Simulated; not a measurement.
# H_C in SiC (F-43m), charge −1, part 2 of 2

Aim: the structure, spin and electronic states of H_C in SiC (F-43m) with charge −1. The model is a cell of 54 host atoms with 1 C taken out and 1 H put in.

Plane-wave PAW DFT, r2SCAN; relaxation and single points of a defect supercell at fixed charge in a uniform background.

So far: Set-up; Relaxing the atoms, r2SCAN.

## 3. Single point on the relaxed structure

Level of this step: plane-wave PAW DFT, r2SCAN; single point of a charged defect supercell on the structure relaxed with r2SCAN; PAW set soft_1.

This run also reports how far each state near the gap is spread, and the spin density at the nuclei.

qm1_M2.point/input.yaml reads:

```yaml
crystal:
  checkpoint: "../qm1_M2.relax.run"
  host: checkpoint
total_charge: -1
basis:
  ecutwfc: 500
  xc_grid: 2
hamiltonian:
  xc: r2scan
  pseudopotentials: { kind: paw, paw: { folder: soft_1 } }
kpoints:
  mp_grid: { grid: [2, 2, 2], shift: [0.5, 0.5, 0.5] }
magnetization:
  spin_polarized: true
  initial_magnetization: 2
  spin_locking: { lock_magnetization: hard }
scf:
  occupations: { method: fixed }
  max_iter: 100
output:
  forces: true
  eigenvalues: true
  charged_corrections:
    epsilon: 7.06
    static_epsilon: 10.43
    defect_position: [0.416667, 0.416667, 0.416667]
  eigenstates: { localisation: true }
  populations: true
  efg: {}
checkpoint:
  read: "../qm1_M2.relax.run"
  write: "../qm1_M2.point.run"
  compress: false
  write_wavefunctions: false
  write_every: 100000
```

On the command line:

```
$ dft run input.yaml --threads 4 --pin off --max-ram 7536MiB --backend cpu --events-out ev --progress --plain --runs-dir out
```

Numbers of over 12 decimals in the logs are rounded to 6 here.

Log:

```text
[...]
crystal.checkpoint: the structure is that of <dir>, a `relax` run, at its step 16: its result, under r2scan at a charge of -1 e; 54 atoms read, 0 with a starting moment; crystal.structure_sha256 for this input is
[...]
Crystal: 54 atoms, lattice volume = 558.142 Å³
Basis set: ecut = 500 eV, 14163 PW (Γ), exchange–correlation on 144×144×144 points (8 copies of the dense FFT grid, shifted against one another)
Bands: 162, of which v1, the nominal top of the filled ones, is band 107 counted from 1 (106 counted from 0)
Symmetry: 1 space group operations
[...]
k-points: 4 of 8 (time reversal used)
[...]
Stability of the state it starts from, as read at its close in the collinear treatment: not read, because the mixer in use, unlike msr1, does not test its closes by its own steps (another_mixer); its run was given moments
Starting moments: Σ|m| = 2 μB on 54 of 54 sites; this step starts from the density that it was given
[...]
SCF iter   1: F=—  HF=-23813.736964 eV  |F-HF|=—  |Δ(HF+E_count)|=         —  Δρ=7.53e-7 (↑7.53e-7 ↓7.49e-7)  dr2=9.22e-9  dr2_τ=4.67e-11  dr2_m=2.04e-11  M=2.000 μB ∫|m|=2.154 μB  β_m=1.20  ethr=1.36e-11  ⟨swp⟩=3.4  Hψ=3052  notcnv=0
[...]
SCF iter   2: F=-23813.736964 eV  HF=-23813.736964 eV  |F-HF|=3.29e-9  |Δ(HF+E_count)|=   2.62e-9  Δρ=5.80e-7 (↑5.80e-7 ↓5.75e-7)  dr2=5.59e-9  dr2_τ=2.68e-11  dr2_m=5.14e-12  M=2.000 μB ∫|m|=2.154 μB  ethr=4.31e-12  ⟨swp⟩=2.4  Hψ=2179  notcnv=0
SCF 1 converged in 2 iterations: F = -23813.736964 eV  dr2 = 5.59e-9
[...]
this state was not tested for a lower state beside it, because the mixer in use, unlike msr1, does not test its closes by its own steps (another_mixer; see scf.mixing.algorithm and scf.lower_state_search)
SCF converged after 2 iterations
Magnetization: 2.0000 μB (108.0000 up, 106.0000 down)
Absolute magnetization: 2.1580 μB (∫|ρ↑−ρ↓|, with the PAW one-centre terms)
[...]
Per-site moments (μB) at R_I (Å): [(0.000338176, 0.777647), (-0.000805892, 0.777647), (0.011877, 0.778086), [... 51 left out ...]
Free energy (F): -23813.736964 eV
[...]
Internal energy: -23813.736964 eV  (E = F + TS)
E sigma→0 (E₀):  -23813.736964 eV
Fermi energy:    11.467587 (↑ 11.601590, ↓ 10.014656) eV
[...]
--- Forces (eV/Å), atoms counted from 1 ---
  atom   1  Si     0.00060225     0.00238439     0.00061009
  atom   2  C     -0.00044569    -0.00204091     0.00102295
  [... 7 atoms left out ...]
  atom  10  C     -0.00112333     0.00096225     0.00549317
  [... 5 atoms left out ...]
  atom  16  C     -0.00162505    -0.00719239     0.00057705
  [... 5 atoms left out ...]
  atom  22  C     -0.00145069    -0.00268974     0.00492168
  [... 4 atoms left out ...]
  atom  27  Si    -0.00647807     0.00414091    -0.00524000
  atom  28  H     -0.01127261    -0.01501636    -0.00181922
  atom  29  Si     0.01711663     0.01342617    -0.00036978
  atom  30  C      0.00000166    -0.00081799     0.00055862
  [... 2 atoms left out ...]
  atom  33  Si     0.00256817    -0.00406042    -0.00509072
  [... 6 atoms left out ...]
  atom  40  C     -0.00527656     0.00142614     0.00484733
  [... 4 atoms left out ...]
  atom  45  Si     0.00168265    -0.00848840    -0.00683501
  [... 9 atoms left out ...]
  max |Σ_I F_I| component: 7.74e-3 eV/Å
--- PAW observables at the nuclei: V_zz in 10²¹ V/m², potentials from the cell's mean, atoms counted from 1 ---
  [... 18 lines on atoms farther from the defect left out ...]
  atom  10  C  V_zz =    -0.172641   η = 0.6656   by run symmetry: allowed
            electrostatic potential = -418.488531 V   contact ρ = 865.655889 e/Å³   contact ρ_s (e/Å³): all electrons +0.219383, valence +0.236394
  [... 10 lines on atoms farther from the defect left out ...]
  atom  16  C  V_zz =    +0.326523   η = 0.5144   by run symmetry: allowed
[...]
atom  22  C  V_zz =    -0.171653   η = 0.6616   by run symmetry: allowed
[...]
atom  27  Si V_zz =    +2.187815   η = 0.2660   by run symmetry: allowed
[...]
atom  28  H  V_zz =    +2.122498   η = 0.0043   by run symmetry: allowed
[...]
atom  29  Si V_zz =    +2.303648   η = 0.1956   by run symmetry: allowed
[...]
atom  30  C  V_zz =    +0.380156   η = 0.3021   by run symmetry: allowed
[...]
atom  33  Si V_zz =    -1.869585   η = 0.3768   by run symmetry: allowed
[...]
atom  40  C  V_zz =    +0.326549   η = 0.5055   by run symmetry: allowed
[...]
atom  45  Si V_zz =    -1.855118   η = 0.3766   by run symmetry: allowed
[...]
--- Charged-cell corrections in eV (Makov–Payne, q = -1.000 e, ε = 7.060 of the electrons, 10.430 with the ions) ---
[...]
E_corr1          = +0.357746  (monopole, q²α_M/2εL)
  F Makov-Payne    = n/a  (the rows are of the electrons' constant alone; dft place-levels tells what screens the charge)
[...]
--- Band table (eV; the first three rows and the last of 8) ---
[...]
[... further k-points left out ...]
--- Löwdin populations: 54 sites ---
  site symbol       q [e]    m [muB]
     0     Si      2.9624     0.0017
     1      C      4.9805    -0.0002
  [... 7 atoms left out ...]
     9      C      4.9773     0.0366
  [... 5 atoms left out ...]
    15      C      4.9568     0.0608
  [... 5 atoms left out ...]
    21      C      4.9772     0.0365
  [... 4 atoms left out ...]
    26     Si      3.1860     0.3736
    27      H      1.1408    -0.0159
    28     Si      3.1589     0.3217
    29      C      4.9654     0.0407
  [... 2 atoms left out ...]
    32     Si      3.4279     0.3071
  [... 6 atoms left out ...]
    39      C      4.9569     0.0605
  [... 4 atoms left out ...]
    44     Si      3.4271     0.3084
  [... 9 atoms left out ...]
  spilling = 0.010633 (of n_electrons = 214.000000)
```

It took 43 s on 4 threads of Intel Xeon Platinum 8259CL at 2.50GHz (Skylake/Cascade Lake), shared host; peak memory 2.8 GiB.

States next to the filling edge at the first k-point, on the run's own zero (eigenstates.tsv). The participation number counts the atoms that a state is spread over, of 54; bands count from 0.

```csv
spin,band,energy (eV),occupation,participation,largest share on,share
down,100,8.418,1.00,36.3,C52,0.05
down,101,8.535,1.00,35.8,C54,0.06
down,102,8.553,1.00,33.6,C54,0.06
down,103,8.977,1.00,35.2,C50,0.05
down,104,8.989,1.00,35.7,C14,0.04
down,105,10.015,1.00,12.7,Si33,0.15
down,106,11.882,0.00,23.3,Si27,0.13
down,107,12.136,0.00,48.5,Si29,0.04
down,108,12.145,0.00,49.1,Si5,0.03
down,109,12.290,0.00,43.5,Si27,0.06
down,110,12.666,0.00,24.6,Si45,0.11
up,102,8.514,1.00,33.9,C54,0.06
up,103,8.934,1.00,34.5,C50,0.05
up,104,8.954,1.00,34.6,C14,0.04
up,105,9.672,1.00,14.9,H28,0.15
up,106,10.842,1.00,12.6,Si27,0.18
up,107,11.602,1.00,11.0,Si45,0.18
up,108,12.024,0.00,47.8,Si33,0.04
up,109,12.062,0.00,48.9,Si29,0.04
up,110,12.188,0.00,49.4,Si1,0.03
up,111,12.799,0.00,45.8,Si33,0.05
up,112,12.846,0.00,51.1,Si29,0.03
```

Under r2SCAN at the first k-point of a 2×2×2 shifted mesh, the highest filled state is spin up, spread over 11 of 54 atoms, and the lowest empty one, 0.28 eV above it, is spin down, spread over 23 of 54 atoms.

Löwdin populations of the atoms near the centre, and their excess over far atoms of the same element, which can also hold differences between inequivalent host sites (the log counts sites from 0):

```csv
atom,distance from the centre (Å),electrons,excess
H28,1.05,1.141,-
Si45,1.79,3.427,0.468
Si33,1.79,3.428,0.468
Si27,1.89,3.186,0.226
Si29,1.93,3.159,0.199
C40,3.07,4.957,-0.023
C16,3.07,4.957,-0.024
C30,3.09,4.965,-0.015
```

The largest moments in the atoms' spheres: Si45 0.07, Si33 0.07, C16 0.05, C40 0.05, Si27 0.04, C26 0.04 μB.

Isotropic hyperfine couplings from the contact spin densities (Fermi contact term with core polarisation, no dipolar part), the largest:

```
atom  isotope  distance from the centre (Å)  contact spin density (e/Å³)  A (MHz)
Si45     29Si                          1.79                         2.79   -183.8
Si33     29Si                          1.79                         2.78   -183.2
Si27     29Si                          1.89                         2.72   -179.2
Si29     29Si                          1.93                         2.12   -139.3
 C16      13C                          3.07                        0.375     31.2
 C40      13C                          3.07                        0.374     31.1
 C26      13C                          3.10                        0.313     26.1
Si25     29Si                          4.74                        0.378    -24.9
 Si3     29Si                          4.75                        0.363    -23.9
 C30      13C                          3.09                        0.274     22.8
```

From the caveats of place-levels on the r2SCAN run of this state at a 2×2×2 shifted mesh, each cut to its opening words:

- charge −1 (2 μB): it parts from the run at its places by a charge that spreads by about 1.5 Å along one vector (1.3 Å or more is wide), by its potential at epsilon 7.06, taken [...]
- charge −1 (2 μB): its alignment with the host at atomic sites is doubtful: the mean over the far sites moves by +0.0929 eV from their farther parts to their nearer, more than [...]
- charge −1 (2 μB): its moments are held at its close (magnetization.spin_locking), by a field of 0.019 eV a Bohr magneton, and its energy and levels are of the state that this [...]
- charge −1 (2 μB): filled levels lie above empty ones at the fixed electron count
- charge −1 (2 μB): flagged: stability check not made

## 4. Results

```json
{
  "charge": "−1",
  "total moment": "2.00 μB, locked in the input",
  "energy over the lowest state of this charge, uncorrected": "0.13 eV",
  "energy gained in the first finished relaxation of this state as set up": "2.39 eV, from the randomly displaced start",
  "largest displacement from the ideal sites": "1.05 Å",
  "neighbours of H28": "Si 1.55, Si 1.58, C 2.47, C 2.47, C 2.48, C 2.49 Å",
  "move of H28 off its site": "1.05 Å",
  "highest filled state at the first k-point": "spin up, spread over 11 of 54 atoms",
  "lowest empty state at the first k-point": "0.28 eV above it, spin down, spread over 23 of 54 atoms"
}
```

**Reading.** At charge −1 the cell relaxes by 2.39 eV from its start (a figure that depends in part on that start) in its first finished relaxation; after the last one (r2SCAN) atoms stand up to 1.05 Å from the ideal sites; at the first k-point the highest filled state is spread over 11 of 54 atoms and the lowest empty one lies 0.28 eV above it. place-levels (r2SCAN) holds charge −1 at 0 μB (lowest) and 2 μB (0.13 eV over the lowest), and puts (0/−1) at 1.97 eV (with band filling) above the valence top, with a gap of 1.71 eV. Another run of this charge, with another spin or start, lies 0.13 eV lower under r2SCAN at a 2×2×2 shifted mesh, a margin that sampling or further relaxation can turn. The energy fell by 2.386 eV from the randomly displaced start; against the sites as typed, H28 ends farthest off, by 1.05 Å, once the mean shift is taken out. H28 ends 1.05 Å from where it was put, so the defect's name tells the start alone. Keep in mind: r2SCAN makes the gap too small and tends to spread out bound carriers.

[Logs are printed without paths, hosts, clocks, repeated set-up lines and the standing remarks that a program may print on its own settings, such as how far it seeks lower states.]

[Hosts, paths, dates, database ids (printed as entryN), source tags and the programs' standing remarks are cut or masked in the printed files.]

[A defect's name tells the site on which it was built; relaxed atoms can leave that site.]

[For some hosts the program warned that the k-mesh of the response run may be too coarse for force constants and the static dielectric constant; such warnings are not shown here.]
